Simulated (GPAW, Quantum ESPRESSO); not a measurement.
Consider NiS (P6_3mc).

```xyz
4
Lattice="3.4456 0.0000 0.0000 -1.7228 2.9840 0.0000 0.0000 0.0000 5.4050" Properties=species:S:1:pos:R:3 pbc="T T T"
Ni    0.0000    0.0000    2.7025
Ni    0.0000    0.0000    0.0000
S     1.7228    0.9947    4.1889
S     0.0000    1.9893    1.4864
```

Absorber: atom 1, with 3 S at 2.33 Å and 3 S at 2.48 Å (distorted octahedral, site symmetry 3m). Method: GPAW, PBE, excited-electron core hole (neutral cell), 12-atom cell with 6.0 Å between holes, 4×4×4 k points, dipole transitions, Gaussian full width 0.9 eV up to 4 eV, rising linearly to 3.5 eV at 25 eV.

Question: Predict the near-edge structure at the Ni L₃ edge.

Main maxima up to 30 eV above the zero (height): 0.5 eV (4.39), 7.1 eV (1.51), 19.6 eV (0.96) and 26.7 eV (1.02). At an L edge the dipole rule selects empty d (and weakly s) states on the absorber, and the strong line at the onset measures the empty part of its d band. 2p–3d multiplets, which reshape such L edges, aren't in a one-electron spectrum. The total-energy difference is 855.65 eV. One term is added: −5.77 eV, a third of the tabulated L₂–L₃ splitting, since the scalar-relativistic hole is their mean. The photon energy is then 849.89 eV. The tabulated edge of the element is 852.7 eV. The functional leaves an error of a few eV in such absolute values.

The Ni L₃ spectrum (energy from the lowest empty level; intensity scaled to a mean of 1 over the first 20 eV; polarised curves are means over the symmetry-equivalent atoms):

```csv
E (eV),isotropic,ε ⊥ c,ε ∥ c
-2.0,0.00,0.00,0.00
-1.0,0.04,0.04,0.04
0.0,2.93,3.01,2.79
1.0,2.93,2.99,2.82
2.0,0.09,0.10,0.08
3.0,0.15,0.18,0.11
4.0,0.50,0.55,0.38
5.0,1.05,1.03,1.09
6.0,1.05,0.97,1.19
7.0,1.51,1.47,1.60
8.0,1.22,1.23,1.19
9.0,0.99,1.00,0.96
10.0,0.84,0.84,0.86
11.0,0.84,0.83,0.84
12.0,0.86,0.87,0.84
13.0,0.81,0.82,0.80
14.0,0.78,0.78,0.78
15.0,0.74,0.75,0.73
16.0,0.73,0.76,0.66
17.0,0.78,0.82,0.70
18.0,0.87,0.89,0.84
19.0,0.95,0.93,0.99
20.0,0.96,0.92,1.03
21.0,0.90,0.88,0.96
22.0,0.87,0.85,0.90
23.0,0.89,0.88,0.91
24.0,0.93,0.93,0.93
25.0,0.98,0.98,0.97
26.0,1.02,1.02,1.01
27.0,1.02,1.01,1.04
28.0,0.99,0.97,1.01
29.0,0.94,0.93,0.97
30.0,0.93,0.93,0.94
31.0,0.95,0.96,0.94
32.0,0.97,0.99,0.92
```

The hole lies in one spin channel, while the script sums the empty states of both and takes the lower zero; where the two channels are split, this blurs and shifts the curve. One-electron theory leaves out the 2p–3d multiplets that shape measured L edges of 3d elements, and the L₂ edge isn't added. The unit cell's mesh shows no gap over 0.35 eV. That is right for a metallic compound; for a small-gap or correlated insulator it would be the fault of the functional or of the assumed magnetic order, and the hole would be screened too well. The starting moments shrank to 0.15 μB or less, so this is hardly a magnetic state. The holes are only 6.0 Å apart, so the shape is probably not converged with cell size; no larger cell was run here. The mesh is coarse (0.32 Å⁻¹ between points), so small maxima may be mesh ripples. The structure is a published determination, not relaxed.

What the underlying runs cost (GPAW, PBE, spin-polarised, NiS, cutoff 500 eV), all on 4 MPI ranks of Arm Neoverse V2, shared host:

| run | atoms | k-mesh | spectrum's k-mesh | empty bands | core hole | wall time |
| --- | --- | --- | --- | --- | --- | --- |
| SCF | 4 | 8×8×5 | – | – | – | 37 s |
| core-level spectrum | 12 | 4×4×4 | 4×4×4 | 132 | XCH | 12 min |

[Banner, clock and machine lines of the logs are left out without a mark of their own.]

[Logs are printed without paths, hosts, clocks, repeated set-up lines and the standing remarks that a program may print on its own settings, such as how far it seeks lower states.]

[Hosts, paths, dates, database ids (printed as entryN), source tags and the programs' standing remarks are cut or masked in the printed files.]

[Lists of maxima count a maximum above −3 eV only where it reaches 4 % of the highest in the window and stands out from its surroundings by 2 % of it (1.5 % where it reaches 55 %); shoulders and weaker maxima are passed over, and of the rest the first, up to two pre-edge ones and the few strongest are named.]

[This study's Quantum ESPRESSO runs used version 7.5.]
